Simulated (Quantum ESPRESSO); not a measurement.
**The (110) face of fcc Al (12-atom slab): surface electronic structure**

How far below the vacuum do the levels of the (110) face of fcc Al (12-atom slab) lie, and where along the normal do they sit?

Measurements to set the runs against:
- Work function, clean Al(110): 4.28 eV (quoted literature experimental value). Quoted in “Microstructure, Corrosion and Mechanical Properties of TiC Particles/Al-5Mg Composite Fillers for Tungsten Arc Welding of 5083 Aluminum Alloy”, 2019, pmc:6766326.

Program: Quantum ESPRESSO 7.5. Level of theory: DFT, PBEsol, plane waves, ultrasoft GBRV pseudopotentials, scalar-relativistic. Results are calculated unless marked as measured.

### Step 1. Starting point

It takes space group Fm-3m (No. 225, cubic). Conventional cell: a = 4.050 Å, b = 4.050 Å, c = 4.050 Å, α = 90.00°, β = 90.00°, γ = 90.00°. Al has 12 Al at 2.86 Å nearest.

Structure file:

```cif
data_structure
_symmetry_space_group_name_H-M 'P 1'
_symmetry_Int_Tables_number 1
_cell_length_a 2.8635
_cell_length_b 2.8635
_cell_length_c 2.8635
_cell_angle_alpha 60.000
_cell_angle_beta 60.000
_cell_angle_gamma 60.000
_cell_volume 16.60
loop_
_atom_site_label
_atom_site_type_symbol
_atom_site_fract_x
_atom_site_fract_y
_atom_site_fract_z
_atom_site_occupancy
Al1 Al 0.00000 0.00000 0.00000 1
```

### Step 2. Projected DOS and spectra

projwfc.x splits the states by atom and shell, which the spectra need, since each shell has its own cross section.

projwfc.in

```
&projwfc
  prefix = 'pes'
  outdir = './tmp'
  filpdos = 'pes'
  ngauss = 0
  degauss = 0.00735
  DeltaE = 0.05
  Emin = -22.17
  Emax = 19.83
/
```

Run with:

```
OMP_NUM_THREADS=1 mpirun -n 4 projwfc.x -nk 4 -in projwfc.in > projwfc.out
```

What it wrote:

```text
Program PROJWFC v.7.5 starts

     This program is part of the open-source Quantum ESPRESSO suite
     for quantum simulation of materials; please cite
         "P. Giannozzi et al., J. Phys.:Condens. Matter 21 395502 (2009);
         "P. Giannozzi et al., J. Phys.:Condens. Matter 29 465901 (2017);
         "P. Giannozzi et al., J. Chem. Phys. 152 154105 (2020);
          URL
     in publications or presentations arising from this work. More details at

     Parallel version (MPI & OpenMP), running on       4 processor cores
     Number of MPI processes:                 4
     Threads/MPI process:                     1

     MPI processes distributed on     1 nodes
     K-points division:     npool     =       4
     9860 MiB available memory on the printing compute node when the environment starts

     ./tmp/pes.save/

     IMPORTANT: XC functional enforced from input :
     Exchange-correlation= PBESOL
                           (   1   4  10   8   0   0   0)
     Any further DFT definition will be discarded
     Please, verify this is what you really want

     G-vector sticks info
     --------------------
     sticks:   dense  smooth     PW     G-vecs:    dense   smooth      PW
     Sum         409     313    109                 5329     3839     749

     Using Slab Decomposition

     Gaussian broadening (read from input): ngauss,degauss=   0    0.007350

     Calling projwave ....
     Subspace diagonalization in iterative solution of the eigenvalue problem:
     a serial algorithm will be used

  Problem Sizes
  natomwfc =            4
  nbnd     =           14
  nkstot   =          256
  npwx     =          531
  nkb      =            9

     Atomic states used for projection
     (read from pseudopotential files):

     state #   1: atom   1 (Al ), wfc  1 (l=0 m= 1)
     state #   2: atom   1 (Al ), wfc  2 (l=1 m= 1)
     state #   3: atom   1 (Al ), wfc  2 (l=1 m= 2)
     state #   4: atom   1 (Al ), wfc  2 (l=1 m= 3)

 k =   0.0000000000  0.0000000000  0.0000000000
==== e(   1) =    -3.33738 eV ====
     psi = 0.994*[#   1]
    |psi|^2 = 0.994
==== e(   2) =    20.35392 eV ====

    |psi|^2 = 0.000
==== e(   3) =    20.35392 eV ====

    |psi|^2 = 0.000
==== e(   4) =    20.35392 eV ====

    |psi|^2 = 0.000
==== e(   5) =    21.57663 eV ====
     psi = 0.312*[#   2]+0.312*[#   3]+0.312*[#   4]
    |psi|^2 = 0.935
==== e(   6) =    21.57663 eV ====
     psi = 0.312*[#   2]+0.312*[#   3]+0.312*[#   4]
    |psi|^2 = 0.935
==== e(   7) =    21.57663 eV ====
     psi = 0.312*[#   2]+0.312*[#   3]+0.312*[#   4]
    |psi|^2 = 0.935
==== e(   8) =    24.22923 eV ====

    |psi|^2 = 0.000
==== e(   9) =    27.04439 eV ====

    |psi|^2 = 0.000
==== e(  10) =    27.04439 eV ====

    |psi|^2 = 0.000
==== e(  11) =    29.59227 eV ====

    |psi|^2 = 0.000
==== e(  12) =    32.13886 eV ====
     psi = 0.018*[#   2]+0.018*[#   3]+0.018*[#   4]
    |psi|^2 = 0.053
==== e(  13) =    32.13886 eV ====
     psi = 0.018*[#   2]+0.018*[#   3]+0.018*[#   4]
    |psi|^2 = 0.053
==== e(  14) =    32.13886 eV ====
     psi = 0.018*[#   2]+0.018*[#   3]+0.018*[#   4]
    |psi|^2 = 0.053

 k =   0.0353553391  0.0353553391 -0.0353553391
==== e(   1) =    -3.26968 eV ====
     psi = 0.918*[#   1]+0.025*[#   2]+0.025*[#   3]+0.025*[#   4]
    |psi|^2 = 0.994
==== e(   2) =    19.01380 eV ====
     psi = 0.115*[#   2]+0.115*[#   3]+0.115*[#   4]+0.031*[#   1]
    |psi|^2 = 0.378
[...]
psi = 0.079*[#   2]+0.079*[#   3]+0.079*[#   4]
[...]
psi = 0.079*[#   2]+0.079*[#   3]+0.079*[#   4]
[...]
psi = 0.233*[#   2]+0.233*[#   3]+0.233*[#   4]
[...]
psi = 0.233*[#   2]+0.233*[#   3]+0.233*[#   4]
[...]
psi = 0.160*[#   2]+0.160*[#   3]+0.160*[#   4]+0.044*[#   1]
[...]
psi = 0.004*[#   2]+0.004*[#   3]+0.004*[#   4]+0.001*[#   1]
[...]
psi = 0.002*[#   2]+0.002*[#   3]+0.002*[#   4]
[...]
psi = 0.002*[#   2]+0.002*[#   3]+0.002*[#   4]
[...]
psi = 0.005*[#   2]+0.005*[#   3]+0.005*[#   4]
[...]
psi = 0.008*[#   2]+0.008*[#   3]+0.008*[#   4]+0.003*[#   1]
[...]
psi = 0.015*[#   2]+0.015*[#   3]+0.015*[#   4]
[...]
psi = 0.015*[#   2]+0.015*[#   3]+0.015*[#   4]
[...]
k =   0.0707106781  0.0707106781 -0.0707106781
[...]
psi = 0.757*[#   1]+0.079*[#   2]+0.079*[#   3]+0.079*[#   4]
[...]
psi = 0.139*[#   1]+0.138*[#   2]+0.138*[#   3]+0.138*[#   4]
[...]
psi = 0.147*[#   2]+0.147*[#   3]+0.147*[#   4]
[...]
psi = 0.080*[#   1]+0.075*[#   2]+0.075*[#   3]+0.075*[#   4]
[...]
psi = 0.007*[#   1]+0.006*[#   2]+0.006*[#   3]+0.006*[#   4]
[...]
psi = 0.007*[#   1]+0.007*[#   2]+0.007*[#   3]+0.007*[#   4]
[...]
psi = 0.001*[#   1]
[...]
k =   0.1060660172  0.1060660172 -0.1060660172
[...]
psi = 0.605*[#   1]+0.130*[#   2]+0.130*[#   3]+0.130*[#   4]
[...]
psi = 0.274*[#   1]+0.134*[#   2]+0.134*[#   3]+0.134*[#   4]
[...]
psi = 0.082*[#   1]+0.036*[#   2]+0.036*[#   3]+0.036*[#   4]
[...]
psi = 0.014*[#   1]+0.005*[#   2]+0.005*[#   3]+0.005*[#   4]
[...]
psi = 0.004*[#   1]+0.002*[#   2]+0.002*[#   3]+0.002*[#   4]
[...]
k =   0.1414213562  0.1414213562 -0.1414213562
[...]
psi = 0.495*[#   1]+0.166*[#   2]+0.166*[#   3]+0.166*[#   4]
[...]
psi = 0.003*[#   1]
[...]
k =   0.1767766953  0.1767766953 -0.1767766953
[...]
k =   0.2121320344  0.2121320344 -0.2121320344
[...]
psi = 0.012*[#   1]
[...]
psi = 0.002*[#   1]
[...]
k =   0.2474873734  0.2474873734 -0.2474873734
[...]
psi = 0.011*[#   1]
[...]
k =   0.2828427125  0.2828427125 -0.2828427125
[...]
psi = 0.018*[#   1]
[...]
psi = 0.010*[#   1]
[...]
k =   0.3181980515  0.3181980515 -0.3181980515
[...]
psi = 0.014*[#   1]
[...]
psi = 0.009*[#   1]
[...]
k =  -0.3535533906 -0.3535533906  0.3535533906
[...]
psi = 0.978*[#   1]
[...]
psi = 0.021*[#   1]
[...]
k =   0.0707106781  0.0000000000 -0.0000000000
[...]
k =   0.1060660172  0.0353553391 -0.0353553391
[...]
k =   0.1414213562  0.0707106781 -0.0707106781
[...]
k =   0.1767766953  0.1060660172 -0.1060660172
[...]
k =   0.2121320344  0.1414213562 -0.1414213562
[...]
psi = 0.001*[#   1]
[...]
psi = 0.002*[#   1]
[...]
psi = 0.002*[#   1]
[...]
psi = 0.006*[#   1]
[...]
psi = 0.001*[#   1]
[...]
psi = 0.002*[#   1]
[...]
psi = 0.001*[#   1]
[...]
psi = 0.002*[#   1]
[...]
==== e(  12) =    36.640
[... cut ...]
*[#   2]+0.004*[#   3]+0.004*[#   4]
[...]
psi = 0.002*[#   1]
[...]
psi = 0.002*[#   1]
[...]
k =   0.3889087297  0.1767766953 -0.0353553391
[...]
psi = 0.003*[#   1]
[...]
k =   0.4242640687  0.2121320344 -0.0707106781
[...]
k =  -0.2474873734 -0.4596194078  0.6010407640
[...]
k =  -0.2121320344 -0.4242640687  0.5656854249
[...]
k =  -0.1767766953 -0.3889087297  0.5303300859
[...]
psi = 0.002*[#   2]+0.002*[#   3]+0.002*[#   4]
[...]
k =  -0.1414213562 -0.3535533906  0.4949747468
[...]
psi = 0.003*[#   2]+0.003*[#   3]+0.003*[#   4]
[...]
psi = 0.001*[#   1]
[...]
psi = 0.003*[#   2]+0.003*[#   3]+0.003*[#   4]
[...]
k =  -0.1060660172 -0.3181980515  0.4596194078
[...]
psi = 0.218*[#   2]+0.218*[#   3]+0.218*[#   4]+0.155*[#   1]
[...]
psi = 0.060*[#   2]+0.060*[#   3]+0.060*[#   4]+0.004*[#   1]
[...]
psi = 0.014*[#   2]+0.014*[#   3]+0.014*[#   4]+0.010*[#   1]
[...]
psi = 0.017*[#   2]+0.017*[#   3]+0.017*[#   4]+0.003*[#   1]
[...]
psi = 0.004*[#   2]+0.004*[#   3]+0.004*[#   4]
[...]
psi = 0.001*[#   2]+0.001*[#   3]+0.001*[#   4]
[...]
psi = 0.003*[#   2]+0.003*[#   3]+0.003*[#   4]
[...]
psi = 0.001*[#   2]+0.001*[#   3]+0.001*[#   4]
[...]
|psi|^2 = 0.001
==== e(  13) =    42.63436 eV ====

    |psi|^2 = 0.001
==== e(  14) =    44.56008 eV ====

    |psi|^2 = 0.001

 k =  -0.0707106781 -0.2828427125  0.4242640687
==== e(   1) =     1.37742 eV ====
     psi = 0.305*[#   1]+0.230*[#   2]+0.230*[#   3]+0.230*[#   4]
    |psi|^2 = 0.995
==== e(   2) =     8.17147 eV ====
     psi = 0.241*[#   2]+0.241*[#   3]+0.241*[#   4]+0.238*[#   1]
    |psi|^2 = 0.961
==== e(   3) =    11.81407 eV ====
     psi = 0.270*[#   1]+0.206*[#   2]+0.206*[#   3]+0.206*[#   4]
    |psi|^2 = 0.889
==== e(   4) =    15.00370 eV ====
     psi = 0.203*[#   2]+0.203*[#   3]+0.203*[#   4]+0.153*[#   1]
    |psi|^2 = 0.762
==== e(   5) =    21.27172 eV ====
     psi = 0.069*[#   2]+0.069*[#   3]+0.069*[#   4]
    |psi|^2 = 0.206
==== e(   6) =    21.75363 eV ====
     psi = 0.013*[#   1]+0.006*[#   2]+0.006*[#
```

It took 0.9 s on 4 MPI ranks of Arm Neoverse V1, shared host.

This step gave:

```
zero of energy                                 : Fermi level
share of occupied states in no projected shell : 0.0149 of the occupied states in the window
DOS at the Fermi level                         : 0.454 states/eV/cell
```

This run's widths, added to any smearing of the DOS itself: Gaussian 0.1 eV, Lorentzian 0.05 eV. The intensity by binding energy, zero at the Fermi level; values in % of the maximum within 13 eV:

| binding energy (eV) | 21.2 eV | 150 eV | 1486.7 eV | 8047.8 eV | 9251.7 eV |
| --- | --- | --- | --- | --- | --- |
| -1.0 | 0.549 | 0.548 | 0.555 | 0.558 | 0.558 |
| -0.5 | 1.20 | 1.19 | 1.23 | 1.25 | 1.25 |
| 0.0 | 40.6 | 39.5 | 44.1 | 46.0 | 46.0 |
| 0.5 | 74.0 | 73.6 | 75.5 | 76.3 | 76.3 |
| 1.0 | 88.4 | 88.1 | 89.4 | 89.9 | 89.9 |
| 1.5 | 67.3 | 67.7 | 66.0 | 65.3 | 65.3 |
| 2.0 | 82.2 | 83.2 | 78.8 | 77.1 | 77.0 |
| 2.5 | 84.6 | 86.5 | 78.2 | 74.9 | 74.8 |
| 3.0 | 72.9 | 73.4 | 71.5 | 70.8 | 70.7 |
| 3.5 | 71.1 | 72.5 | 66.3 | 63.8 | 63.7 |
| 4.0 | 64.2 | 64.7 | 62.5 | 61.6 | 61.6 |
| 4.5 | 77.4 | 78.7 | 73.2 | 71.0 | 70.9 |
| 5.0 | 61.2 | 61.4 | 60.5 | 60.2 | 60.2 |
| 5.5 | 65.3 | 65.3 | 65.0 | 64.9 | 64.9 |
| 6.0 | 51.4 | 51.3 | 51.8 | 52.0 | 52.0 |
| 6.5 | 59.2 | 59.0 | 59.9 | 60.2 | 60.2 |
| 7.0 | 41.3 | 41.1 | 42.2 | 42.6 | 42.6 |
| 7.5 | 50.4 | 50.0 | 51.6 | 52.3 | 52.3 |
| 8.0 | 47.0 | 46.4 | 48.8 | 49.8 | 49.8 |
| 8.5 | 40.0 | 39.3 | 42.4 | 43.7 | 43.7 |
| 9.0 | 37.6 | 36.6 | 40.8 | 42.5 | 42.5 |
| 9.5 | 37.3 | 35.8 | 42.3 | 44.8 | 44.9 |
| 10.0 | 33.1 | 31.1 | 39.7 | 43.0 | 43.2 |
| 10.5 | 24.3 | 22.0 | 31.7 | 35.5 | 35.6 |
| 11.0 | 13.9 | 12.0 | 20.5 | 23.8 | 24.0 |

The spectra weight each projected shell by its atomic cross section (Dirac–Hartree–Slater) and angular factor, for linear light with the analyser at 54.7° from the polarisation. Broadening, on top of any smearing of the DOS itself: a Gaussian of 0.1 eV and a Lorentzian of 0.05 eV plus 0 times the binding energy (full widths), Fermi edge at 300 K. Curves are cut 10 eV under the photon energy, above any shell that the free atom's threshold puts out of reach, or at the lower edge of the window: 11.2 eV at 21.2 eV, 11.5 eV at 150 eV, 11.5 eV at 1486.7 eV, 11.5 eV at 8047.8 eV and 11.5 eV at 9251.7 eV. Dipole terms alone, which is rough above 3 keV; no background, satellites or final-state effects.

How the area divides among the shells (%):

| shell | 21.2 eV | 150 eV | 1486.7 eV | 8047.8 eV | 9251.7 eV |
| --- | --- | --- | --- | --- | --- |
| Al 3s | 50.7 | 41.7 | 80.4 | 95.2 | 95.8 |
| Al 3p | 49.3 | 58.3 | 19.6 | 4.8 | 4.2 |

At the Fermi level the DOS is 0.45 states/eV a cell, and on the broadened curves Al 3p holds 59 % of the total there.

(Part 1 of 8 ends here.)

[Logs are printed without paths, hosts, clocks, repeated set-up lines and the standing remarks that a program may print on its own settings, such as how far it seeks lower states.]

[Hosts, paths, dates, database ids (printed as entryN), source tags and the programs' standing remarks are cut or masked in the printed files.]

[Maps of the electrostatic potential energy from the unnamed code leave out the sawtooth potential of an applied field or a dipole correction, so their vacuum need not be flat; work functions include it.]
